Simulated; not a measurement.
**k-point convergence of GW for Ga2Se3 (Cc)**

Aim: the G0W0 gap of Ga2Se3 (Cc) on a series of meshes, at fixed bands and cutoff.

Main program and level: unnamed code; G0W0 on LDA, plane waves, PAW; PAW set soft_1.

### Step 1. Set-up

The structure is monoclinic, space group Cc (No. 9). The conventional cell has a = 6.660 Å, b = 11.650 Å, c = 6.660 Å, α = 90.00°, β = 108.12°, γ = 90.00°. Ga has 4 Se at 2.32 to 2.47 Å nearest. Ga has 4 Se at 2.34 to 2.48 Å nearest. Nearest to Se lie 3 Ga at 2.47 Å. Nearest to Se lie 3 Ga at 2.42 to 2.48 Å. Se has 2 Ga at 2.32 to 2.34 Å nearest. Farther neighbours and most contacts between anions are not listed.

The cell and positions come from the Crystallography Open Database and are kept as given unless a step says otherwise.

### Step 2. The 2×2×2 mesh

G0W0 replaces the xc potential by the self-energy, built once from these orbitals. Only a window of levels is corrected, while the sums run over the empty bands that the input names. This step takes PAW set soft_1 files.

input.yaml

```yaml
crystal:
  lattice:
    - [3.33, -5.825, 0.0]
    - [3.33, 5.825, 0.0]
    - [-2.0713146338, 0.0, 6.3297121331]
  atoms:
    - { symbol: Ga, position: [0.2131, 0.7267, 0.9967] }
    - { symbol: Ga, position: [0.7267, 0.2131, 0.4967] }
    - { symbol: Ga, position: [0.5798, 0.4202, 0.0] }
    - { symbol: Ga, position: [0.4202, 0.5798, 0.5] }
    - { symbol: Se, position: [0.6161, 0.1017, 0.1073] }
    - { symbol: Se, position: [0.1017, 0.6161, 0.6073] }
    - { symbol: Se, position: [0.2504, 0.414, 0.1116] }
    - { symbol: Se, position: [0.414, 0.2504, 0.6116] }
    - { symbol: Se, position: [0.9481, 0.7895, 0.1368] }
    - { symbol: Se, position: [0.7895, 0.9481, 0.6368] }
kpoints:
  mp_grid: { grid: [2, 2, 2] }
hamiltonian:
  xc: lda
  pseudopotentials: { kind: paw, paw: { folder: soft_1 }, xc_functional: pbe }
scf:
  occupations: { method: fixed }
gw:
  n_empty_bands: 557
  ecut_chi: 100
  qp_bands: [v3, c3]
  qp_kpoints: band_edges
  screening: { model: contour_deformation }
```

On the command line:

```
> dft run input.yaml --threads 4 --pin off --max-ram 138240MiB --backend cuda --events-out ev --progress --plain --runs-dir out --devices 1 --max-vram 26GiB
```

Numbers of over 12 decimals in the logs are rounded to 6 here.

The program printed:

```text
GPUs: using 1 of 1 available (devices: 1).
Engine: dft, x86_64-unknown-linux-gnu
Pseudopotentials: kind: paw
Pseudopotential: Ga, paw, valence charge 13, recommended cutoff 420 eV (normal), soft_1/Ga.paw
Pseudopotential: Se, paw, valence charge 16, recommended cutoff 420 eV (normal), soft_1/Se.paw
Functional definition: SPW92
  exchange = slater_x
  correlation = pw_c
concurrent solve slots: 3 of 4 are kept, ahead of what memory takes: no pass of the eigensolver takes more rounds on 3
device memory: the entry about to start is reckoned to put 4.4 GiB on a device that reports 43.5 GiB free (of which the cap on the GPU budget leaves the run 26.0 GiB)
GPU FFT provider: cuFFT
GPU libraries: cuBLAS 13.8.2, cuFFT 12.4.0, cuSOLVER 12.3.4
Crystal: 10 atoms, lattice volume = 245.558 Å³
Basis set: ecut = 420 eV, 4803 PW (Γ)
Bands: 89, of which v1, the nominal top of the filled ones, is band 74 counted from 1 (73 counted from 0)
Symmetry: 2 space group operations
Space group: Cc (ITA 9), of the structure as read, at distance tolerance 6.3e-5 Å
k-points: 6 of 8
Non-local potential: Ga, projectors of the file, l = 0: 2, l = 1: 2, l = 2: 3, l = 3: 1
Non-local potential: Se, projectors of the file, l = 0: 2, l = 1: 2, l = 2: 3, l = 3: 1
PAW form: soft (Blöchl's): semilocal exchange-correlation on the pseudo side does not see the compensation charge
PAW frozen core: Ga, regenerated for the run's functional, and the local potential with it (the file was generated under x = pbe(κ = 0.804, μ = 0.219515), c = pbe(β = 0.066725))
PAW frozen core: Se, regenerated for the run's functional, and the local potential with it (the file was generated under x = pbe(κ = 0.804, μ = 0.219515), c = pbe(β = 0.066725))
PAW one-centre angular grid: Ga, 590 points (default); XC on 64 Gauss nodes
PAW one-centre angular grid: Se, 590 points (default); XC on 64 Gauss nodes
Initial density: superposition of atomic densities (chi_scale 0.1, normalization cell, long waves kept (reshape's long-wave potential 0.06 eV rms))
Initial wavefunctions: pseudopotential atomic-orbital guess
GPU buffer pool allocated for 91125 grid points (all kernels)
GPU transforms: local potential and band sums: pruned to the plane-wave sphere, on 45×45×45
Functional: x = slater, c = lda
SCF iter   1: F=—  HF=-47135.057170 eV  |F-HF|=—  |Δ(HF+E_count)|=         —  Δρ=5.39e-2  dr2=6.34e0  ethr=3.10e-3  ⟨swp⟩=4.3  Hψ=1639  notcnv=0  defer=77
preconditioner: auto → Resta (q_TF=auto, 2.508 Å⁻¹)  ε∞=3.1  [insulator: Δε(μ)=0.953 eV  Ē_g=15.196 eV  n_scr=64 (ndim 8)  ℏωp=22.2 eV  f_vac=0.016  ε∞_Penn≈3.1]
SCF iter   2: F=—  HF=-47133.235446 eV  |F-HF|=—  |Δ(HF+E_count)|=    1.82e0  Δρ=2.22e-2  dr2=8.97e-1  ethr=3.10e-3  ⟨swp⟩=2.0  Hψ=908  notcnv=0  defer=68
SCF iter   3: F=—  HF=-47132.787217 eV  |F-HF|=—  |Δ(HF+E_count)|=   4.48e-1  Δρ=9.70e-3  dr2=1.81e-1  ethr=6.06e-4  ⟨swp⟩=2.0  Hψ=751  notcnv=0  defer=73
SCF iter   4: F=—  HF=-47132.696232 eV  |F-HF|=—  |Δ(HF+E_count)|=   9.10e-2  Δρ=2.08e-3  dr2=1.22e-2  ethr=1.23e-4  ⟨swp⟩=2.3  Hψ=749  notcnv=0  defer=78
SCF iter   5: F=—  HF=-47132.699741 eV  |F-HF|=—  |Δ(HF+E_count)|=   3.51e-3  Δρ=6.33e-4  dr2=1.32e-3  ethr=8.25e-6  ⟨swp⟩=2.0  Hψ=746  notcnv=0  defer=78
SCF iter   6: F=—  HF=-47132.699881 eV  |F-HF|=—  |Δ(HF+E_count)|=   1.40e-4  Δρ=1.57e-4  dr2=1.02e-4  ethr=8.92e-7  ⟨swp⟩=2.0  Hψ=926  notcnv=0  defer=78
SCF iter   7: F=—  HF=-47132.699832 eV  |F-HF|=—  |Δ(HF+E_count)|=   4.91e-5  Δρ=6.76e-5  dr2=1.00e-5  ethr=6.88e-8  ⟨swp⟩=2.0  Hψ=914  notcnv=0  defer=64
SCF iter   8: F=—  HF=-47132.699845 eV  |F-HF|=—  |Δ(HF+E_count)|=   1.25e-5  Δρ=2.14e-5  dr2=1.71e-6  ethr=6.79e-9  ⟨swp⟩=2.0  Hψ=978  notcnv=0  defer=64
SCF iter   9: F=—  HF=-47132.699844 eV  |F-HF|=—  |Δ(HF+E_count)|=   2.11e-7  Δρ=6.82e-6  dr2=1.09e-7  ethr=1.16e-9  ⟨swp⟩=2.0  Hψ=794  notcnv=0  defer=64
[...]
NSCF: frozen V_eff on 6 k-points
G₀W₀ screening: q 1/6
[... further progress lines ...]
device memory: the entry about to start is reckoned to put 1.4 GiB on a device that reports 50.0 GiB free (of which the cap on the GPU budget leaves the run 26.0 GiB)
NSCF: frozen V_eff on 1 k-points
device memory: the entry about to start is reckoned to put 1.4 GiB on a device that reports 50.0 GiB free (of which the cap on the GPU budget leaves the run 26.0 GiB)
NSCF: frozen V_eff on 1 k-points
device memory: the entry about to start is reckoned to put 1.4 GiB on a device that reports 50.0 GiB free (of which the cap on the GPU budget leaves the run 26.0 GiB)
NSCF: frozen V_eff on 1 k-points
SCF converged after 10 iterations
Free energy (F): -47132.699844 eV
Harris-Foulkes:  -47132.699844 eV  (|F-HF|=4.51e-10)
Internal energy: -47132.699844 eV  (E = F + TS)
E sigma→0 (E₀):  -47132.699844 eV
Fermi energy:    6.523452 eV
--- Per-component energies (eV) ---
  E_band       = -2747.432410
  E_kinetic    = 1114.520836
  E_local      = -23004.440634  (includes V_loc(G=0)·N_el)
  E_nonlocal   = -2465.098676
  E_hartree    = 12593.875420
  E_xc         = -758.751613
  E_vxc        = -766.461892  (∫ρ·V_xc dr)
  E_paw        = -19941.185069  (= ΣΔE_a)
  E_vpaw       = -2813.701982  (= ΣTr[D̂ρ^β])
  E_aug_tail   = -0.003135  (compensation charges beyond the density's cutoff)
  E_ewald      = -14691.835058
  E_core_change = 20.218085  (= ΣΔE_core)
  E_smearing   = -0.000000  (= −TS)
  E_closure    = -0.000000  (closes the sum)
  Σ components = -47132.699844   (vs F -47132.699844, Δ=0.00e0)
--- Band table (eV; the first three rows and the last of 6) ---
  k-point 0: bands = [... 70 lower, 5.5340, 6.0110, 6.3323, 6.5235, 7.5012, 8.1169, 8.9130, 9.3768, ... 11 higher]
  k-point 1: bands = [... 70 lower, 5.5777, 5.5777, 6.1077, 6.1077, 8.5353, 8.5353, 9.1811, 9.1811, ... 11 higher]
  k-point 2: bands = [... 70 lower, 4.8549, 5.0578, 5.5858, 6.3303, 8.8471, 9.0005, 9.1041, 9.6574, ... 11 higher]
  k-point 5: bands = [... 70 lower, 4.7636, 4.7636, 5.6638, 5.6638, 9.0590, 9.0590, 9.2421, 9.2421, ... 11 higher]
--- G₀W₀: contour deformation, 7 samples at zero and on the imaginary axis and 1 off it, 8 q-points, 557 empty bands' worth ---
  eigenvalues of the whole cell's RPA ε∞ on this k-mesh (on a slab, of 1 + 4πα/V) = 13.1697, 15.1632, 20.5137; static W/v taken at q = 0 is 0.062206
  bands read: the sum over 631 bands ends inside a degenerate multiplet in 2 slots, whose members it reads at an even weight; the widest, k=1: bands 631 to 632 (counted from 1) at 1/2 each
  gw.qp_kpoints: band_edges: 6 of 6 stored k-points solved, in 1 pass; an edge of the gap read off the rows below is read off those points alone
    ik  band        ε_KS         Σx   Σc(E_QP)       V_xc       Z   E_QP_lin       E_QP  E_QP is
     0    72      6.0110   -18.5813     1.9168   -16.3620  0.7322     5.7048     5.7086  root
     0    73      6.3323   -18.2063     1.9782   -15.9099  0.7265     6.0097     6.0142  root
     0    74      6.5235   -18.0978     2.0345   -15.7292  0.7242     6.1843     6.1894  root
     0    75      7.5012   -10.3650    -3.8674   -14.8601  0.7525     8.1492     8.1289  root
     0    76      8.1169    -9.6685    -3.9631   -14.2182  0.7513     8.7210     8.7036  root
     0    77      8.9130    -8.3606    -4.1898   -13.0355  0.7502     9.4097     9.3981  root
     1    72      5.5777   -18.1804     2.0332   -15.8281  0.7280     5.2542     5.2586  root
     1    73      6.1077   -17.8183     2.1344   -15.3366  0.7202     5.7546     5.7605  root
     1    74      6.1077   -17.8183     2.1344   -15.3366  0.7202     5.7546     5.7605  root
     1    75      8.5353   -10.0304    -4.1081   -14.7685  0.7473     9.1874     9.1653  root
     1    76      8.5353   -10.0304    -4.1081   -14.7685  0.7473     9.1874     9.1653  root
     1    77      9.1811    -9.0808    -4.1968   -13.7932  0.7462     9.7095     9.6966  root
     2    72      5.0578   -17.6925     2.1299   -15.2419  0.7199     4.7319     4.7372  root
     2    73      5.5858   -17.2632     2.1813   -14.7424  0.7119     5.2401     5.2464  root
[...]
5    73      5.6638   -17.0760     2.3019   -14.4064  0.7073     5.2887     5.2961  root
     5    74      5.6638   -17.0760     2.3019   -14.4064  0.7073     5.2887     5.2961  root
     5    75      9.0590    -9.4033    -4.1140   -14.0673  0.7474     9.6247     9.6090  root
     5    76      9.0590    -9.4033    -4.1140   -14.0673  0.7474     9.6247     9.6090  root
     5    77      9.2421   -10.3396    -4.1430   -15.0617  0.7405     9.8391     9.8213  root
```

Wall time 14 s (1 × NVIDIA H100 80GB HBM3 (shared by 3 runs) with 4 threads of AMD EPYC 7R13 (Zen 3), shared host); peak memory 1.8 GiB; 19 s of CPU time.

This step gave:

```
bands summed                                 : 631
RPA ε∞ on this mesh (eigenvalues)            : 13.17, 15.16, 20.51
plane waves in the screening matrix          : 577
q-points in the mesh                         : 8
G0W0 gap on the mesh                         : 1.939 eV
k of the valence top                         : 0, 0, 0
k of the conduction bottom                   : 0, 0, 0
starting gap on the mesh                     : 0.9778 eV
Z at the valence top                         : 0.7242
Z at the conduction bottom                   : 0.7525
least direct G0W0 gap on the computed points : 1.939 eV
```

The gap on the mesh goes from 0.98 eV to 1.94 eV, a correction of +0.96 eV. Between the two edge states, bare exchange in place of the xc potential would open the gap by 6.86 eV, and correlation takes back 5.90 eV.

### Step 3. The 4×4×2 mesh

Only the mesh changes. It samples the long-range screening, which converges on its own terms.

Edit input.yaml of step 2 so:

```diff
@@ -17,3 +17,3 @@
 kpoints:
-  mp_grid: { grid: [2, 2, 2] }
+  mp_grid: { grid: [4, 4, 2] }
 hamiltonian:
```

The program printed:

```text
GPUs: using 1 of 1 available (devices: 1).
[...]
GPU FFT provider: cuFFT
GPU libraries: cuBLAS 13.8.2, cuFFT 12.4.0, cuSOLVER 12.3.4
Crystal: 10 atoms, lattice volume = 245.558 Å³
Basis set: ecut = 420 eV, 4803 PW (Γ)
Bands: 89, of which v1, the nominal top of the filled ones, is band 74 counted from 1 (73 counted from 0)
Symmetry: 2 space group operations
[...]
k-points: 14 of 32 (time reversal used)
[...]
GPU buffer pool allocated for 91125 grid points (all kernels)
[...]
SCF iter   1: F=—  HF=-47135.262530 eV  |F-HF|=—  |Δ(HF+E_count)|=         —  Δρ=5.36e-2  dr2=6.36e0  ethr=3.10e-3  ⟨swp⟩=4.7  Hψ=3829  notcnv=0  defer=179
[...]
SCF iter  10: F=-47132.901070 eV  HF=-47132.901070 eV  |F-HF|=9.31e-10  |Δ(HF+E_count)|=   4.85e-8  Δρ=2.41e-6  dr2=1.30e-8  ethr=6.76e-11  ⟨swp⟩=9.9  Hψ=5780  notcnv=0
SCF 1 converged in 10 iterations: F = -47132.901070 eV  dr2 = 1.30e-8
[...]
0    72      5.9984   -18.3050     1.6062   -16.3607  0.7485     5.6567     5.6603  root
     0    73      6.3196   -17.9531     1.6863   -15.9094  0.7425     5.9578     5.9621  root
     0    74      6.5120   -18.0050     1.8844   -15.7317  0.7381     6.1177     6.1232  root
     0    75      7.4958   -10.7497    -3.4399   -14.8645  0.7721     8.1884     8.1707  root
     0    76      8.1128    -9.9669    -3.6172   -14.2263  0.7706     8.7710     8.7551  root
     0    77      8.9081    -8.4803    -4.0065   -13.0440  0.7678     9.4774     9.4653  root
     1    72      5.5658   -17.9903     1.7959   -15.8295  0.7439     5.1963     5.2008  root
     1    73      6.0955   -17.6461     1.9151   -15.3375  0.7354     5.6961     5.7019  root
[...]
12    74      6.3456   -17.7341     1.9558   -15.3783  0.7349     5.9396     5.9456  root
    12    75      8.0599   -10.3196    -3.6853   -14.6675  0.7685     8.7401     8.7224  root
    12    76      8.3221    -8.9555    -3.7706   -13.2724  0.7702     8.8792     8.8684  root
    12    77      8.6438    -7.3570    -3.7440   -11.5217  0.7791     9.0700     9.0644  root
[key lines of the parts left out:]
SCF converged after 10 iterations
Free energy (F): -47132.901070 eV
Fermi energy:    6.512024 eV
```

The job ended after 63 s (1 × NVIDIA H100 80GB HBM3 (shared by 3 runs) with 4 threads; peak memory 2.7 GiB; 96 s of CPU time).

This step gave:

- bands summed: 631
- RPA ε∞ on this mesh (eigenvalues): 8.686, 9.210, 11.66
- plane waves in the screening matrix: 577
- q-points in the mesh: 32
- G0W0 gap on the mesh: 2.048 eV
- k of the valence top: 0, 0, 0
- k of the conduction bottom: 0, 0, 0
- starting gap on the mesh: 0.9838 eV
- Z at the valence top: 0.7381
- Z at the conduction bottom: 0.7721
- least direct G0W0 gap on the computed points: 2.048 eV

Against the run with 2×2×2 mesh, 557 empty bands, screening to 100 eV, PAW set soft_1 files, the gap moves by +0.11 eV.

### Step 4. The 4×4×4 mesh

Edit input.yaml of step 3 so:

```diff
@@ -17,3 +17,3 @@
 kpoints:
-  mp_grid: { grid: [4, 4, 2] }
+  mp_grid: { grid: [4, 4, 4] }
 hamiltonian:
```

The program printed:

```text
GPUs: using 1 of 1 available (devices: 1).
[...]
GPU FFT provider: cuFFT
GPU libraries: cuBLAS 13.8.2, cuFFT 12.4.0, cuSOLVER 12.3.4
Crystal: 10 atoms, lattice volume = 245.558 Å³
Basis set: ecut = 420 eV, 4803 PW (Γ)
Bands: 89, of which v1, the nominal top of the filled ones, is band 74 counted from 1 (73 counted from 0)
Symmetry: 2 space group operations
[...]
k-points: 24 of 64 (time reversal used)
[...]
1    73      6.0953   -17.7041     1.7892   -15.5304  0.7439     5.7066     5.7107  root
[...]
21    74      6.3406   -17.6726     1.8818   -15.3801  0.7415     5.9251     5.9299  root
    21    75      8.0604   -10.3968    -3.5893   -14.6680  0.7766     8.7539     8.7423  root
    21    76      8.3220    -8.9725    -3.7286   -13.2692  0.7773     8.8979     8.8901  root
    21    77      8.6441    -7.3458    -3.7344   -11.5222  0.7856     9.0904     9.0861  root
[key lines of the parts left out:]
SCF converged after 10 iterations
Free energy (F): -47132.929497 eV
Fermi energy:    6.506640 eV
```

Elapsed: 3.1 min, on 1 × NVIDIA H100 80GB HBM3 (shared by 3 runs) with 4 threads; peak memory 3.9 GiB; 5.3 min of CPU time.

This step gave:

| Item | Value |
| --- | --- |
| bands summed | 631 |
| RPA ε∞ on this mesh (eigenvalues) | 8.307, 8.529, 9.663 |
| plane waves in the screening matrix | 577 |
| G0W0 gap on the mesh | 2.076 eV |
| k of the valence top | 0, 0, 0 |
| k of the conduction bottom | 0, 0, 0 |
| starting gap on the mesh | 0.9896 eV |
| least direct G0W0 gap on the computed points | 2.076 eV |

Against the run with 4×4×2 mesh, 557 empty bands, screening to 100 eV, PAW set soft_1 files, the gap moves by +0.03 eV.

### Step 5. The meshes together

Times are wall times on 1 × NVIDIA H100 80GB HBM3 (shared by 3 runs) with 4 threads of AMD EPYC 7R13 (Zen 3), shared host, good to a factor of about two.

```
 mesh  points  irreducible  start (eV)  G0W0 (eV)  shift (eV)  RPA ε∞ (mean)     time
2×2×2       8            6       0.978      1.939      +0.962          16.28     14 s
4×4×2      32           14       0.984      2.048      +1.064           9.85     63 s
4×4×4      64           24       0.990      2.076      +1.087           8.83  3.1 min
```

### Step 6. Results

| Property | Result |
| --- | --- |
| 2×2×2 | 1.939 eV (shift +0.962) |
| 4×4×2 | 2.048 eV (shift +1.064) |
| 4×4×4 | 2.076 eV (shift +1.087) |
| settings | LDA start, 557 empty bands, 100 eV |

What this shows: The shift is +0.96 eV on 2×2×2 and +1.09 eV on 4×4×4; the last step moves it by +0.023 eV. The RPA ε∞ (mean) ranges from 8.83 to 16.28 and ends at 8.83; the coarsest mesh overstates it. From 8 to 64 points the time grows 13-fold. Bands and cutoff are modest here, so the values stand off the basis limit. The many-body steps are scalar-relativistic: spin-orbit coupling is not in them.

[Paths, hosts, dates, memory and timing lines, banners, echoed tables and standing remarks are left out of the program output.]

[Logs are printed without paths, hosts, clocks, repeated set-up lines and the standing remarks that a program may print on its own settings, such as how far it seeks lower states.]

[Runs of the session that timed out or met a known fault of the program may be left out.]

[Cells called generated may have been cut or substituted from an entry of the Crystallography Open Database or the Materials Project.]

[Hosts, paths, dates, database ids (printed as entryN), source tags and the programs' standing remarks are cut or masked in the printed files.]
